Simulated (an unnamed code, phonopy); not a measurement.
**Quasi-harmonic thermodynamics of LiH (Fm-3m)**

It takes space group Fm-3m (No. 225, cubic). Conventional cell: a = 4.005 Å, b = 4.005 Å, c = 4.005 Å, α = 90.00°, β = 90.00°, γ = 90.00°. Li has 6 H at 2.00 Å nearest. H has 6 Li at 2.00 Å nearest. Farther neighbours are not listed.

```yaml
method: DFT r2SCAN, scalar-relativistic, plane waves, PAW
program: the unnamed code and phonopy 4.10.0
settings_of_one_run: cutoff 580 eV, 12×12×12 k-mesh, fixed occupations, highest temperature 500 K, menu sort level, 4×4×4 q-mesh
cost: 4 runs, 22 min in all on 4 threads of Intel Xeon at 2.70GHz, shared host (the runs of this entry)
notes: The database entry behind the starting cell differs from later determinations by our own check (the deuteride, about 0.2 % short). The program’s warnings: thermal expansion settings.
settings_of_these_figures: r2SCAN, 580 eV, k 12×12×12, q 4×4×4
volume_expansion_coefficient_at_298_k: 122.2 1e-6/K
c_p_at_298_k: 15.00 J/mol-atom/K
entropy_at_298_k: 10.64 J/mol-atom/K
isothermal_bulk_modulus_at_298_k: 28.86 GPa
grueneisen_parameter_at_298_k: 1.290
volume_at_298_k: 8.703 Å³/atom
principal_linear_expansion_coefficients_at_298_k: 40.74, 40.74, 40.74 1e-6/K
```

Near room temperature LiH expands by 122 × 10⁻⁶/K in volume by r2SCAN, with C_P = 15.0 J/(mol K) per mole of atoms and B_T = 28.9 GPa. C_P at room temperature is 60 % of the classical 3R an atom; C_V is 57 %, and the rest is expansion work.

[Logs are printed without paths, hosts, clocks, repeated set-up lines and the standing remarks that a program may print on its own settings, such as how far it seeks lower states.]

[Hosts, paths, dates, database ids (printed as entryN), source tags and the programs' standing remarks are cut or masked in the printed files.]

[A step with changed settings may run another functional than the one named; its input shows which.]
